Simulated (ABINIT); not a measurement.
**A GW run on SrNiF6 (R-3m) in ABINIT, with inputs changed**

What do changed inputs do to GW on SrNiF6 (R-3m)?

Method: LDA and many-body steps on it, plane waves, in ABINIT 10.8.3.

## Step 1: Set-up

Symmetry: R-3m, No. 166, trigonal system. The conventional cell has a = 7.074 Å, b = 7.074 Å, c = 6.656 Å, α = 90.00°, β = 90.00°, γ = 120.00°. Nearest to Sr lie 12 F at 2.61 to 2.72 Å. Nearest to Ni lie 6 F at 1.80 Å. Nearest to F lie 1 Ni at 1.80 Å and 2 Sr at 2.61 to 2.72 Å. Farther neighbours and most contacts between anions are not listed.

As a file:

```cif
data_structure
_symmetry_space_group_name_H-M 'P 1'
_symmetry_Int_Tables_number 1
_cell_length_a 4.6479
_cell_length_b 4.6479
_cell_length_c 4.6479
_cell_angle_alpha 99.103
_cell_angle_beta 99.103
_cell_angle_gamma 99.103
_cell_volume 96.15
loop_
_atom_site_label
_atom_site_type_symbol
_atom_site_fract_x
_atom_site_fract_y
_atom_site_fract_z
_atom_site_occupancy
Sr1 Sr 0.50000 0.50000 0.50000 1
Ni2 Ni 0.00000 0.00000 0.00000 1
F3 F 0.27600 0.91600 0.27600 1
F4 F 0.27600 0.27600 0.91600 1
F5 F 0.91600 0.27600 0.27600 1
F6 F 0.72400 0.08400 0.72400 1
F7 F 0.08400 0.72400 0.72400 1
F8 F 0.72400 0.72400 0.08400 1
```

The cell and positions come from the Crystallography Open Database and are kept as given unless a step says otherwise.

## Step 2: Screening, 2×2×2 mesh, 98 bands, screening to 114.3 eV

This step: ABINIT 10.8.3; RPA screening on LDA, plane waves, norm-conserving pseudopotentials.

The RPA dielectric matrix is built and inverted for each q.

The input, run.abi:

```
acell 3*1.0 Angstrom
rprim 
  3.536999999979 2.042087902112 2.218666666700
  -3.536999999979 2.042087902112 2.218666666700
  -0.000000000000 -4.084175804224 2.218666666700
ntypat 3
znucl 38 28 9
natom 8
typat 1 2 3 3 3 3 3 3
xred 
  0.500000000000 0.500000000000 0.500000000000
  0.000000000000 0.000000000000 0.000000000000
  0.276000000000 0.916000000000 0.276000000000
  0.276000000000 0.276000000000 0.916000000000
  0.916000000000 0.276000000000 0.276000000000
  0.724000000000 0.084000000000 0.724000000000
  0.084000000000 0.724000000000 0.724000000000
  0.724000000000 0.724000000000 0.084000000000
pp_dirpath "pseudos"
pseudos "Sr.upf, Ni.upf, F.upf"
ecut 45
ngkpt 2 2 2
nshiftk 1
shiftk 0 0 0
kptopt 1
chksymbreak 0
istwfk *1
occopt 1
irdwfk 1
optdriver 3
nband 98
ecuteps 4.2
inclvkb 2
awtr 1
symchi 1
indata_prefix "in"
outdata_prefix "out"
tmpdata_prefix "tmp"
```

Started as:

```sh
> OMP_NUM_THREADS=1 mpirun -n 4 abinit run.abi > log
```

The program printed:

```text
.Version 10.8.3 of ABINIT. v10.8.2 released Aug 2026.

 Symmetries : space group R-3 m (#166); Bravais hR (rhombohedral)
[... echo of the input left out ...]
== DATASET  1 ==================================================================
-   mpi_nproc: 4, omp_nthreads: 1 (-1 if OMP is not activated)

--- !DatasetInfo
iteration_state: {dtset: 1, }
dimensions: {natom: 8, nkpt: 4, mband: 98, nsppol: 1, nspinor: 1, nspden: 1, mpw: 9384, }
cutoff_energies: {ecut:  45.0, pawecutdg:  -1.0, }
electrons: {nelect:   7.00000000E+01, charge:   0.00000000E+00, occopt:   1.00000000E+00, tsmear:   1.00000000E-02, }

 SCREENING: Calculation of the susceptibility and dielectric matrices

 Based on a program developped by R.W. Godby, V. Olevano, G. Onida, and L. Reining.
 Incorporated in ABINIT by V. Olevano, G.-M. Rignanese, and M. Torrent.
.Using double precision arithmetic ; gwpc =  8

[... cell and pseudopotentials left out ...]
--------------------------------------------------------------------------------

 ==== K-mesh for the wavefunctions ====
 Number of points in the irreducible wedge :     4
[... list of points left out ...]
 Together with 12 symmetry operations and time-reversal symmetry
 yields     8 points in the full Brillouin Zone.

 ==== Q-mesh for the screening function ====
 Number of points in the irreducible wedge :     4
[... list of points left out ...]
 Together with 12 symmetry operations and time-reversal symmetry
 yields     8 points in the full Brillouin Zone.

 setmesh: FFT mesh size selected  =    36x   36x   36
          total number of points  =        46656

 vcoul_init : cutoff-mode = AUXILIARY_FUNCTION
 q-points for optical limit:   1
     1)      0.000010    0.000020    0.000030

- screening: taking advantage of time-reversal symmetry
- Maximum band index for partially occupied states nbvw = 35
- Remaining bands to be divided among processors   nbcw = 63
- Number of bands treated by each node ~15

 Number of electrons calculated from density =   70.0000; Expected =   70.0000
 average of density, n =  0.107882
 r_s =    1.3031
 omega_plasma =   31.6833 [eV]

 calculating chi0 at frequencies [eV] :
  1    0.000000E+00    0.000000E+00
  2    0.000000E+00    3.168326E+01

--------------------------------------------------------------------------------
  q-point number  1        q = ( 0.000000, 0.000000, 0.000000) [r.l.u.]
--------------------------------------------------------------------------------
[... chi0 elements left out ...]
 For q-point:  0.000010 0.000020 0.000030
  dielectric constant =   3.6655
  dielectric constant without local fields =   4.5786

  Average fulfillment of the sum rule on Im[epsilon] for q-point    1 :     31.72  [%]
[... wings left out ...]
  q-point number  2        q = ( 0.500000, 0.000000, 0.000000) [r.l.u.]
--------------------------------------------------------------------------------
[... chi0 elements left out ...]
  Average fulfillment of the sum rule on Im[epsilon] for q-point    2 :     38.39  [%]

 [... 2 further q-points ...]
```

Run time: 51 s. Hardware: 4 MPI ranks of Arm Neoverse N1, shared host; peak memory 1.3 GiB.

This step gave:

* ε∞ with local fields, on this mesh, along the program's q direction: 3.666
* the same without local fields: 4.579
* plasma frequency: 31.68 eV
* plane waves in the screening matrix: 255

Local fields lower ε∞ by 20 %. On a Γ-centred mesh this coarse the value itself is usually too large, while a short band sum pulls it down.

## Step 3: Base

The self-energy is evaluated for the states that the input lists, and the levels follow from it, in one-shot runs by the linearised quasiparticle equation.

This step: G0W0 on LDA, plane waves, norm-conserving pseudopotentials.

Edit run.abi of step 2 so:

```diff
@@ -29,8 +29,17 @@
 irdwfk 1
-optdriver 3
+optdriver 4
 nband 98
+gwcalctyp 0
+ecutsigx 45
+symsigma 1
+nkptgw 2
+kptgw 
+  0.5000000000 0.5000000000 0.0000000000
+  0.0000000000 0.0000000000 0.0000000000
+bdgw 
+  34 37
+  34 37
 ecuteps 4.2
-inclvkb 2
-awtr 1
-symchi 1
+irdscr 1
+ppmodel 1
 indata_prefix "in"
```

The program printed:

```text
.Version 10.8.3 of ABINIT. v10.8.2 released Aug 2026.

 Symmetries : space group R-3 m (#166); Bravais hR (rhombohedral)
[... echo of the input left out ...]
== DATASET  1 ==================================================================
-   mpi_nproc: 4, omp_nthreads: 1 (-1 if OMP is not activated)

--- !DatasetInfo
iteration_state: {dtset: 1, }
dimensions: {natom: 8, nkpt: 4, mband: 98, nsppol: 1, nspinor: 1, nspden: 1, mpw: 9384, }
cutoff_energies: {ecut:  45.0, pawecutdg:  -1.0, }
electrons: {nelect:   7.00000000E+01, charge:   0.00000000E+00, occopt:   1.00000000E+00, tsmear:   1.00000000E-02, }

 SIGMA: Calculation of the GW corrections

 Based on a program developped by R.W. Godby, V. Olevano, G. Onida, and L. Reining.
 Incorporated in ABINIT by V. Olevano, G.-M. Rignanese, and M. Torrent.
.Using double precision arithmetic ; gwpc =  8

[... cell and pseudopotentials left out ...]
--------------------------------------------------------------------------------

 ==== K-mesh for the wavefunctions ====
 Number of points in the irreducible wedge :     4
[... list of points left out ...]
 Together with 12 symmetry operations and time-reversal symmetry
 yields     8 points in the full Brillouin Zone.

 ==== Q-mesh for screening function ====
 Number of points in the irreducible wedge :     4
[... list of points left out ...]
 Together with 12 symmetry operations and time-reversal symmetry
 yields     8 points in the full Brillouin Zone.

 vcoul_init : cutoff-mode = AUXILIARY_FUNCTION
 q-points for optical limit:   1
     1)      0.000010    0.000020    0.000030
 setmesh: FFT mesh size selected  =    54x   54x   54
          total number of points  =       157464

 Number of electrons calculated from density =   70.0000; Expected =   70.0000
 average of density, n =  0.107882
 r_s =    1.3031
 omega_plasma =   31.6833 [eV]

 === KS Band Gaps ===
  >>>> For spin  1
   Minimum direct gap =   0.9983 [eV], located at k-point      :   0.5000  0.5000  0.0000
   Fundamental gap    =   0.9920 [eV], Top of valence bands at :   0.5000  0.5000  0.0000
                                       Bottom of conduction at :   0.0000  0.0000  0.0000
 SIGMA fundamental parameters:
 PLASMON POLE MODEL  1
 number of plane-waves for SigmaX                 9349
 number of plane-waves for SigmaC and W            255
 number of plane-waves for wavefunctions          9349
 number of bands                                    98
 number of independent spin polarizations            1
 number of spinorial components                      1
 number of k-points in IBZ                           4
 number of q-points in IBZ                           4
 number of symmetry operations                      12
 number of k-points in BZ                            8
 number of q-points in BZ                            8
 number of frequencies for dSigma/dE                 9
 frequency step for dSigma/dE [eV]                0.25
 number of omega for Sigma on real axis              0
 max omega for Sigma on real axis  [eV]           0.00
 zcut for avoiding poles [eV]                     0.10

 EPSILON^-1 parameters (SCR file):
 dimension of the eps^-1 matrix on file            255
 dimension of the eps^-1 matrix used               255
 number of plane-waves for wavefunctions          9349
 number of bands                                    98
 number of q-points in IBZ                           4
 number of frequencies                               2
 number of real frequencies                          1
 number of imag frequencies                          1

 matrix elements of self-energy operator (all in [eV])

 Perturbative Calculation

--- !SelfEnergy_ee
iteration_state: {dtset: 1, }
kpoint     : [   0.500,    0.500,    0.000, ]
spin       : 1
KS_gap     :    0.998
QP_gap     :    3.475
Delta_QP_KS:    2.477
data: !SigmaeeData |
     Band     E0 <VxcDFT>   SigX SigC(E0)      Z dSigC/dE  Sig(E)    E-E0       E
       34   0.848 -28.619 -36.983   7.884   0.719  -0.391 -28.964  -0.345   0.503
       35   1.426 -27.598 -36.027   7.740   0.737  -0.358 -28.105  -0.507   0.918
       36   2.424 -28.643 -23.759  -2.209   0.736  -0.358 -26.673   1.970   4.394
       37   2.867 -28.851 -23.977  -2.157   0.729  -0.372 -26.871   1.980   4.847

--- !SelfEnergy_ee
iteration_state: {dtset: 1, }
kpoint     : [   0.000,    0.000,    0.000, ]
spin       : 1
KS_gap     :    1.370
QP_gap     :    4.123
Delta_QP_KS:    2.753
data: !SigmaeeData |
     Band     E0 <VxcDFT>   SigX SigC(E0)      Z dSigC/dE  Sig(E)    E-E0       E
       34   0.940 -28.728 -37.262   8.005   0.722  -0.385 -29.110  -0.382   0.558
       35   1.048 -23.481 -31.463   6.959   0.759  -0.318 -24.257  -0.776   0.272
       36   2.418 -28.617 -23.697  -2.237   0.737  -0.358 -26.640   1.977   4.395
       37   2.418 -28.617 -23.697  -2.237   0.737  -0.358 -26.640   1.977   4.395

== END DATASET(S) ==============================================================
================================================================================

 -outvars: echo values of variables after computation  --------
           etotal      0.0000000000E+00
            nband          98
             nkpt           4
          spgroup         166
 [... the other variables as echoed above ...]

 Calculation completed.
```

Wall time 12 s (4 MPI ranks); peak memory 0.98 GiB.

This step gave:

| Quantity | Value |
| --- | --- |
| G0W0 gap on the points computed | 3.476 eV |
| starting gap on the mesh | 0.9919 eV |
| k of the valence top | 0.5, 0.5, 0 |
| k of the conduction bottom | 0.5, 0.5, 0 |
| Z at the valence top | 0.737 |
| Z at the conduction bottom | 0.736 |
| least direct G0W0 gap on the computed points | 3.476 eV |

The gap on the mesh goes from 0.99 eV to 3.48 eV, a correction of +2.48 eV.

## Step 4: Unknown plasmon-pole model

Edit run.abi of step 3 so:

```diff
@@ -43,3 +43,3 @@
 irdscr 1
-ppmodel 1
+ppmodel 7
 indata_prefix "in"
```

The program printed:

```text
.Version 10.8.3 of ABINIT. v10.8.2 released Aug 2026.

 Symmetries : space group R-3 m (#166); Bravais hR (rhombohedral)
================================================================================
 Values of the parameters that define the memory need of the present run
     intxc =       0    ionmov =       0      iscf =       7    lmnmax =       6
     lnmax =       6     mgfft =      54  mpssoang =       3    mqgrid =    3001
     natom =       8  nloc_mem =       1    nspden =       1   nspinor =       1
    nsppol =       1      nsym =      12    n1xccc =    2501    ntypat =       3
    occopt =       1   xclevel =       1
-    mband =          98        mffmem =           1         mkmem =           1
       mpw =        9384          nfft =      157464          nkpt =           4
================================================================================
  Rough estimation (10% accuracy) of disk space for files :
================================================================================

--------------------------------------------------------------------------------
------------- Echo of variables that govern the present computation ------------
--------------------------------------------------------------------------------
 -outvars: echo values of preprocessed input variables --------
            acell      1.8897261259E+00  1.8897261259E+00  1.8897261259E+00 Bohr

             bdgw          34      37      34      37
      chksymbreak           0
             ecut      4.50000000E+01 Hartree
          ecuteps      4.20000000E+00 Hartree
         ecutsigx      4.50000000E+01 Hartree
          ecutwfn      4.50000000E+01 Hartree
-          fftalg         312
           irdscr           1
           irdwfk           1

[...]
pspatm : epsatm=   19.67681024
         --- l  ekb(1:nproj) -->
[...]
pspatm: atomic psp has been read  and splines computed

- F Generated using ONCVPSP code by D. R. Hamann
-  9.00000   7.00000  201202                  znucl, zion, pspdat
12 -1012 2 -1 824                             pspcod,pspxc,lmax,lloc,mmax
     nproj     2     2     1
  pspatm : epsatm=    4.94580260
         --- l  ekb(1:nproj) -->
             0    6.487052    1.061847
             1   -4.029087   -1.312559
             2   -2.364936
 pspatm: atomic psp has been read  and splines computed

   4.31006124E+03                                ecore*ucvol(ha*bohr**3)
--------------------------------------------------------------------------------

 ==== K-mesh for the wavefunctions ====
 Number of points in the irreducible wedge :     4
 Reduced coordinates and weights :

     1)     0.00000000E+00  0.00000000E+00  0.00000000E+00       0.12500
     2)     5.00000000E-01  0.00000000E+00  0.00000000E+00       0.37500
     3)     5.00000000E-01  5.00000000E-01  0.00000000E+00       0.37500
[...]
Together with 12 symmetry operations and time-reversal symmetry
 yields     8 points in the full Brillouin Zone.

 ==== Q-mesh for screening function ====
 Number of points in the irreducible wedge :     4
 Reduced coordinates and weights :

[...]
3)     5.00000000E-01  5.00000000E-01  0.00000000E+00       0.37500
     4)     5.00000000E-01  5.00000000E-01  5.00000000E-01       0.12500

 Together with 12 symmetry operations and time-reversal symmetry
 yields     8 points in the full Brillouin Zone.

 vcoul_init : cutoff-mode = AUXILIARY_FUNCTION
 q-points for optical limit:   1
     1)      0.000010    0.000020    0.000030
 setmesh: FFT mesh size selected  =    54x   54x   54
          total number of points  =       157464

 Number of electrons calculated from density =   70.0000; Expected =   70.0000
 average of density, n =  0.107882
 r_s =    1.3031
 omega_plasma =   31.6833 [eV]

--- !BUG
message: |
    Wrong ppm%model: 7

--- !BUG
message: |
    Wrong ppm%model: 7

--- from the log ---
Wrong ppm%model: 7
```

It took 4.8 s on 4 MPI ranks; peak memory 0.22 GiB.

The run stopped with an error after 4.8 s.

The program's words: Wrong ppm%model: 7

The fault put into this input: unknown plasmon-pole model.

## Step 5: The runs together

Times are wall times on 4 MPI ranks of Arm Neoverse N1, shared host, good to a factor of about two. A run's time includes the screening step that it read.

```csv
run,mesh,bands,screening cutoff (eV),DFT gap (eV),gap on the mesh (eV),direct (eV),ε∞ used,time
base,2×2×2,98,114.3,0.992,3.476,3.476,3.67,64 s
```

## Step 6: What came out

```
base         : 3.476 eV
known limits : not at the basis limit; no spin polarisation; d states lean on the start; no spin-orbit coupling; coarse k mesh
```

In words: Bands and cutoff are finite, so the gap is not at the basis limit. The miss can reach some tenths of an eV and take either sign; the mesh is an error of its own. In the G0W0 run levels were corrected at 2 k points alone, so a gap called «on the mesh» is the least over those, and an edge elsewhere would be missed. The 2×2×2 mesh is coarse for this cell, which bears on the long-range parts of exchange and screening. The runs have no spin polarisation. For a closed low-spin shell that is the natural state; where a d or f shell is open it is a constraint, and the gap is then not the crystal's own. With d states at the gap, one-shot GW leans hard on its start. The many-body steps are scalar-relativistic: spin-orbit coupling is not in them.

[Paths, hosts, dates, memory and timing lines, banners, echoed tables and standing remarks are left out of the program output.]

[Logs are printed without paths, hosts, clocks, repeated set-up lines and the standing remarks that a program may print on its own settings, such as how far it seeks lower states.]

[Runs of the session that timed out or met a known fault of the program may be left out.]

[Hosts, paths, dates, database ids (printed as entryN), source tags and the programs' standing remarks are cut or masked in the printed files.]

[G0W0 gaps are taken among the corrected bands and points alone; a level outside them can change the order at an edge.]

[Where the unnamed code stands beside ABINIT at settings called matched, ABINIT's density can come from a denser mesh and the files from another edition; pairs whose starting gaps differed by over 0.03 eV were left out, so agreement reads better than it is.]
